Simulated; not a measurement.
# Tc of BaSi2 (P-3m1) from its phonons

What Tc do the phonons of BaSi2 (P-3m1) give, and how does it depend on μ*? The cell shown first is a relaxed one, from steps not shown here.

Program: an electronic-structure code. Level of theory: DFT PBEsol, spin-orbit coupling, plane waves, PAW, in the first sound run; inputs show where later runs differ. Results are calculated unless marked as measured.

## Step 1: The cell after earlier relaxation steps

The structure is trigonal, space group P-3m1 (No. 164). The conventional cell has a = 4.032 Å, b = 4.032 Å, c = 5.214 Å, α = 90.00°, β = 90.00°, γ = 120.00°. Nearest to Ba lie 12 Si at 3.26 to 3.74 Å. Nearest to Si lie 3 Si at 2.41 Å and 6 Ba at 3.26 to 3.74 Å. Farther neighbours are not listed.

## Step 2: Electron–phonon run: spin–orbit coupling

The run that gives the couplings also evaluates McMillan's and Allen and Dynes's formulas and, where asked, the Eliashberg equations, over a range of μ*.

Contents of input.yaml:

```yaml
crystal:
  lattice:
    - [4.032107848, 0.0, 0.0]
    - [-2.016053924, 3.4919078272, 0.0]
    - [0.0, 0.0, 5.2143172357]
  atoms:
    - { symbol: Ba, position: [0.0, 0.0, 0.0] }
    - { symbol: Si, position: [0.3333333333, 0.6666666667, 0.439030421] }
    - { symbol: Si, position: [0.6666666667, 0.3333333333, 0.560969579] }
kpoints:
  mp_grid: { grid: [9, 9, 6] }
hamiltonian:
  xc: pbesol
  pseudopotentials: { kind: paw_fr }
scf:
  occupations: { method: methfessel_paxton, width: 0.2 }
output:
  eigenvalues: true
magnetization:
  noncollinear: true
  spin_orbit: true
phonons:
  method: dfpt
  qmesh: [3, 3, 2]
  temperatures: { t_max: 1000, t_step: 50 }
  qpath:
    path:
      - [[0.0, 0.0, 0.0], [0.5, 0.0, 0.0], [0.33333333, 0.33333333, 0.0], [0.0, 0.0, 0.0], [0.0, 0.0, 0.5], [0.5, 0.0, 0.5], [0.33333333, 0.33333333, 0.5], [0.0, 0.0, 0.5]]
      - [[0.5, 0.0, 0.5], [0.5, 0.0, 0.0]]
    npoints: 6
  electrical_resistivity:
    mesh: [12, 12, 8]
    temperatures: [20.0, 50.0, 80.0, 100.0, 150.0, 200.0, 273.0, 300.0, 400.0, 500.0, 600.0, 800.0]
  superconductivity: { mesh: [12, 12, 8] }
```

The run is started by

```
$ dft run input.yaml --threads 16 --pin off --max-ram 122880MiB --backend cuda --events-out ev --progress --plain --runs-dir out
```

Numbers of over 12 decimals in the logs are rounded to 6 here.

Output:

```text
Warning: phonons: the dynamical matrix that this run interpolates holds no multipole term above the dipole-dipole one, and a site of this crystal is no centre of inversion, so its interpolated transverse optical and acoustic branches and sound speeds can stay off near Gamma, and the density of states and the thermodynamics with them. What a run solves at a wave vector of phonons.qpoints, Gamma apart, where the deck admits one, is free of this, and under fd what a larger phonons.supercell samples
Engine: dft, aarch64-unknown-linux-gnu
Pseudopotentials: kind: paw_fr
Pseudopotential: Ba, paw_fr, valence charge 10, recommended cutoff 420 eV (normal), Ba.paw#standard-fr
Pseudopotential: Si, paw_fr, valence charge 4, recommended cutoff 420 eV (normal), Si.paw#standard-fr
Functional definition: PBEsol
  exchange = pbesol_x
  correlation = pbesol_c
non-collinear run that drives no moment, with spin-orbit: no starting moment large enough to seed its density (crystal.atoms[].spin), no starting occupations that ask for one, no magnetisation constraint and no magnetic field, so the semilocal B_xc is pinned to zero
[...]
Crystal: 3 atoms, lattice volume = 73.416 Å³
Basis set: ecut = 420 eV, 1421 PW (Γ), exchange–correlation on 54×54×72 points (8 copies of the dense FFT grid, shifted against one another)
Bands: 26, of which v1, the nominal top of the filled ones, is band 18 counted from 1 (17 counted from 0)
Symmetry: 12 space group operations + 12 with time reversal
k-points: 62 of 486
Projection manifold: j_resolved (fully-relativistic pseudo-atomic orbitals)
Non-local potential: Ba, projectors of the file, l = 0: 3, l = 1: 4, l = 2: 4, l = 3: 4
Non-local potential: Si, projectors of the file, l = 0: 2, l = 1: 4, l = 2: 4
PAW form: soft (Blöchl's): semilocal exchange-correlation on the pseudo side does not see the compensation charge
PAW frozen core: Ba, regenerated for the run's functional, and the local potential with it (the file was generated under x = pbe(κ = 0.804, μ = 0.219515), c = pbe(β = 0.066725))
PAW frozen core: Si, regenerated for the run's functional, and the local potential with it (the file was generated under x = pbe(κ = 0.804, μ = 0.219515), c = pbe(β = 0.066725))
PAW one-centre angular grid: Ba, 194 points (default); XC on 64 Gauss nodes
PAW one-centre angular grid: Si, 110 points (default); XC on 64 Gauss nodes
Initial density: superposition of atomic densities (chi_scale 0.1, normalization cell, long waves kept (reshape's long-wave potential 0.00 eV rms))
Initial wavefunctions: pseudopotential atomic-orbital guess
[...]
Functional: x = pbesol(κ = 0.804, μ = 0.123457), c = pbesol(β = 0.046)
SCF iter   1: F=—  HF=-7112.059399 eV  |F-HF|=—  |Δ(HF+E_count)|=         —  Δρ=2.92e-2  dr2=1.64e0  dr2_m=0.00e0 (ungated)  ethr=3.10e-3  |M|=0.00e0 ∫|m|=0.00e0 μB  |m|>n=0.0e0 m-floor=0.0e0 τ_xc=0.0e0  β_m=0.30  ⟨swp⟩=9.6  Hψ=5066  notcnv=0
preconditioner: auto → none  [metal: Δε(μ)=0.095 eV  Ē_g=10.013 eV  σ=0.200 eV  W_gap=0.38  n_scr=8 (ndim 8)  ℏωp=17.3 eV  f_vac=0.000  D(μ)=0.56/eV (n_scr^D=0)  sad-step TF]
SCF iter   2: F=—  HF=-7111.869343 eV  |F-HF|=—  |Δ(HF+E_count)|=   1.90e-1  S|Δr|=    0.00e0  Δρ=2.28e-2  dr2=1.02e0  dr2_m=0.00e0 (ungated)  ethr=3.10e-3  |M|=0.00e0 ∫|m|=0.00e0 μB  |m|>n=0.0e0 m-floor=0.0e0 τ_xc=0.0e0  β_m=0.59  ⟨swp⟩=1.8  Hψ=1149  notcnv=0  defer=110
[...]
SCF iter   9: F=-7111.567903 eV  HF=-7111.567903 eV  |F-HF|=2.73e-12  |Δ(HF+E_count)|=  3.54e-10  S|Δr|=    0.00e0  Δρ=8.56e-8  dr2=4.66e-12  dr2_m=0.00e0 (ungated)  ethr=1.00e-12  |M|=0.00e0 ∫|m|=0.00e0 μB  |m|>n=0.0e0 m-floor=0.0e0 τ_xc=0.0e0  ⟨swp⟩=12.0  Hψ=5821  notcnv=0
SCF 1 converged in 9 iterations: F = -7111.567903 eV  dr2 = 4.66e-12
  greatest PAW one-centre occupation: 0.955 electrons in one spin orbital (limit 2), on the Ba atom at site 0 (counted from 0), in its partial waves of l = 0
[...]
Projection manifold: j_resolved (fully-relativistic pseudo-atomic orbitals)
[...]
iter 1 solved again at ethr=7.52e-8 eV; its pass at ethr=3.10e-3 eV (dr2=1.35e-5 eV) is discarded
[...]
SCF 2 converged in 3 iterations: F = -7111.567903 eV  dr2 = 3.01e-12
[...]
SCF 3 converged in 9 iterations: F = -7111.567903 eV  dr2 = 4.71e-12
[...]
SCF converged after 9 iterations
[...]
Hall coefficient in a weak field at 50 K (a third of the trace): (none: it, or that of a finer mesh, parts from a neighbouring mesh's by over half of the finer one's) (as a tensor it moves by 69.8 % between the two finest meshes); by each state's relaxation time: 8.898e-11 m³/C; by a constant relaxation time: -2.377e-10 m³/C
  mean free path at 80 K (of a tensor a third of its trace): 68.8 nm by what each carries, 58.6 by the Fermi surface alone
  Hall coefficient in a weak field at 80 K (a third of the trace): -1.252e-10 m³/C (as a tensor it moves by 6.1 % between the two finest meshes); by each state's relaxation time: -1.167e-10 m³/C; by a constant relaxation time: -2.371e-10 m³/C
  mean free path at 100 K (of a tensor a third of its trace): 42.8 nm by what each carries, 37.3 by the Fermi surface alone
  Hall coefficient in a weak field at 100 K (a third of the trace): -1.743e-10 m³/C (as a tensor it moves by 7.4 % between the two finest meshes); by each state's relaxation time: -1.686e-10 m³/C; by a constant relaxation time: -2.368e-10 m³/C
  mean free path at 150 K (of a tensor a third of its trace): 21.0 nm by what each carries, 18.9 by the Fermi surface alone
  Hall coefficient in a weak field at 150 K (a third of the trace): -2.069e-10 m³/C (as a tensor it moves by 14.6 % between the two finest meshes); by each state's relaxation time: -2.017e-10 m³/C; by a constant relaxation time: -2.365e-10 m³/C
  mean free path at 200 K (of a tensor a third of its trace): 13.9 nm by what each carries, 12.7 by the Fermi surface alone
  Hall coefficient in a weak field at 200 K (a third of the trace): -2.061e-10 m³/C (as a tensor it moves by 17.8 % between the two finest meshes); by each state's relaxation time: -1.998e-10 m³/C; by a constant relaxation time: -2.369e-10 m³/C
  mean free path at 273 K (of a tensor a third of its trace): 9.44 nm by what each carries, 8.68 by the Fermi surface alone
  Hall coefficient in a weak field at 273 K (a third of the trace): -2.020e-10 m³/C (as a tensor it moves by 15.0 % between the two finest meshes); by each state's relaxation time: -1.946e-10 m³/C; by a constant relaxation time: -2.384e-10 m³/C
  mean free path at 300 K (of a tensor a third of its trace): 8.44 nm by what each carries, 7.79 by the Fermi surface alone
  Hall coefficient in a weak field at 300 K (a third of the trace): -2.018e-10 m³/C (as a tensor it moves by 13.4 % between the two finest meshes); by each state's relaxation time: -1.941e-10 m³/C; by a constant relaxation time: -2.393e-10 m³/C
  mean free path at 400 K (of a tensor a third of its trace): 6.16 nm by what each carries, 5.69 by the Fermi surface alone
  Hall coefficient in a weak field at 400 K (a third of the trace): -2.036e-10 m³/C (as a tensor it moves by 2.8 % between the two finest meshes); by each state's relaxation time: -1.951e-10 m³/C; by a constant relaxation time: -2.437e-10 m³/C
  mean free path at 500 K (of a tensor a third of its trace): 4.87 nm by what each carries, 4.50 by the Fermi surface alone
  Hall coefficient in a weak field at 500 K (a third of the trace): -2.100e-10 m³/C (as a tensor it moves by 9.5 % between the two finest meshes); by each state's relaxation time: -2.008e-10 m³/C; by a constant relaxation time: -2.498e-10 m³/C
  mean free path at 600 K (of a tensor a third of its trace): 4.03 nm by what each carries, 3.73 by the Fermi surface alone
  Hall coefficient in a weak field at 600 K (a third of the trace): -2.184e-10 m³/C (as a tensor it moves by 20.8 % between the two finest meshes); by each state's relaxation time: -2.085e-10 m³/C; by a constant relaxation time: -2.571e-10 m³/C
  mean free path at 800 K (of a tensor a third of its trace): 3.01 nm by what each carries, 2.78 by the Fermi surface alone
  Hall coefficient in a weak field at 800 K (a third of the trace): -2.373e-10 m³/C (as a tensor it moves by 32.3 % between the two finest meshes); by each state's relaxation time: -2.261e-10 m³/C; by a constant relaxation time: -2.724e-10 m³/C
  the resistivity times a path that all electrons share, by the Fermi surface of the deck's mesh alone (a third of the trace): 2.303e-15 Ω·m²
  not converged in the mesh (λ; λ_tr; the resistivity at 20 K by 15.62 %; the resistivity at 50 K by 27.27 %; the resistivity at 80 K by 20.64 %; the resistivity at 100 K by 20.12 %; the resistivity at 150 K by 17.87 %; the resistivity at 200 K by 17.33 %; the resistivity at 273 K by 17.15 %; the resistivity at 300 K by 19.72 %; the resistivity at 400 K by 20.05 %; the resistivity at 500 K by 21.82 %; the resistivity [...]
  vibrations of 18 cells: unjudged by the run; compare a larger repeat
  the changes of the potential over all sites missed a rigid shift's by 0.00 % (the site terms' by 0.01 %)
  at the force constants' own smearing the fine mesh and the k-points of their solves give squared frequencies that differ by 17.3 % of the larger at the most, at (0, 0, 0)
--- Superconductivity: potentials and phonons of a 3×3×2 supercell ---
  pairing by harmonic phonons, the Coulomb pseudopotential μ* a number that belongs to the density of states as it is resolved here, over the window of the coupled states (the step to the narrow window bounds nothing of what lies beyond); spin fluctuations and a repulsion that differs between states are left out
           mesh         λ    ħω_log (meV)  μ* declared at (meV)
        12×12×8    0.6746          21.116               27.682
          6×6×4    0.2920          20.232               25.954
  λ by the species' shares of the modes' patterns: Ba 0.1894, Si 0.4852
  with the Fermi level up to 51.5 meV (the hardest mode) off, states and modes as they are: density of states 0.4680 to 1.0270 /eV of one spin and cell, λ 0.3625 to 0.6746
  transition temperature on the deck's mesh (K), isotropic and anisotropic, restricted to the Fermi surface (FSR) and over the full bandwidth (FBW), and the last with the density of states resolved in a narrower window:
        μ*   McMillan   Allen–Dynes      iso. FSR      iso. FBW    aniso. FSR    aniso. FBW  narrow window
      0.08      9.164         9.550         8.778         3.992         9.434         5.392          5.304
      0.10      7.768         8.064         7.230         3.401         7.900         4.713          4.637
      0.12      6.464         6.688         5.847         2.835         6.519         4.057          3.999
      0.13      5.849         6.043         5.217         2.563         5.887         3.738          3.691
      0.14      5.262         5.428         4.630         2.299         5.294         3.425          3.391
      0.16      4.173         4.295         3.579         1.798         4.222         2.821          2.815
      0.20      2.373         2.432         1.960         0.939         2.522         1.722          1.776
  isotope coefficients −∂ln Tc/∂ln M under μ* = 0.13, the force constants as they are, of the isotropic transitions restricted to the Fermi surface and over the full bandwidth: Ba 0.147 and 0.091, Si 0.255 and 0.098
  gaps at the Fermi level over the full bandwidth under μ* = 0.1, 1.178 K: 0.639 to 1.033 meV
  gaps at the Fermi level over the full bandwidth under μ* = 0.13, 0.934 K: 0.490 to 0.846 meV
  gaps at the Fermi level over the full bandwidth under μ* = 0.16, 0.705 K: 0.354 to 0.663 meV
  not converged in the mesh (λ, the transition temperature): between neighbouring meshes, the two finest first, λ moves by 56.71 % and the anisotropic transition temperature over the full bandwidth at μ* = 0.13 by (not known); converged means that the two finest part by at most 2.00 % and 5.00 %
  vibrations of 18 cells: unjudged by the run; compare a larger repeat
  the changes of the potential over all sites missed a rigid shift's by 0.00 % (the site terms' by 0.01 %)
  at the force constants' own smearing the fine mesh and the k-points of their solves give squared frequencies that differ by 17.3 % of the larger at the most, at (0, 0, 0)
```

The job ended after 1.8 min (1 × NVIDIA GB200 with 16 threads of Arm Neoverse V2, shared host; peak memory 12 GiB).

This step gave:

```yaml
volume_per_atom: 24.47 Å³/atom
metallic_on_mesh: yes
gap_on_the_k_mesh: 0 eV
zero_point_energy: 0.1102 eV/cell
share_of_imaginary_modes_in_the_plain_interpolation_between_solved_wavevectors: 0
highest_frequency_solved_or_plainly_interpolated: 418.4 cm⁻¹
debye_temperature_second_moment: 422 K
resistivity_at_300_k: 30.74 μΩ cm, mean of the axes
coupling_constant_lambda: 0.6746
density_of_states_at_the_fermi_level: 1.027 states/eV a spin and cell
log_mean_phonon_energy_omega_log: 21.12 meV
transport_coupling_constant_lambda_tr: 0.8204, 0.8204, 0.8775 (xx, yy, zz)
drude_plasma_energy: 4.107, 4.107, 3.301 eV (xx, yy, zz)
resistivity_times_mean_free_path: 21.04, 21.04, 27.01 × 10⁻¹⁶ Ω m² (xx, yy, zz)
second_moment_phonon_energy_omega: 27.68 meV
```

Transition temperatures:

```
  μ*  McMillan Tc (K)  Allen–Dynes Tc (K)  isotropic Fermi-surface Tc (K)  isotropic full bandwidth Tc (K)  anisotropic Fermi-surface Tc (K)  anisotropic full bandwidth Tc (K)  anisotropic narrow window Tc (K)
0.08             9.16                9.55                            8.78                             3.99                              9.43                               5.39                               5.3
 0.1             7.77                8.06                            7.23                              3.4                               7.9                               4.71                              4.64
0.12             6.46                6.69                            5.85                             2.84                              6.52                               4.06                                 4
0.13             5.85                6.04                            5.22                             2.56                              5.89                               3.74                              3.69
0.14             5.26                5.43                            4.63                              2.3                              5.29                               3.42                              3.39
0.16             4.17                4.29                            3.58                              1.8                              4.22                               2.82                              2.81
 0.2             2.37                2.43                            1.96                            0.939                              2.52                               1.72                              1.78
```

[end of part 1 of 2]

[Logs are printed without paths, hosts, clocks, repeated set-up lines and the standing remarks that a program may print on its own settings, such as how far it seeks lower states.]

[Hosts, paths, dates, database ids (printed as entryN), source tags and the programs' standing remarks are cut or masked in the printed files.]
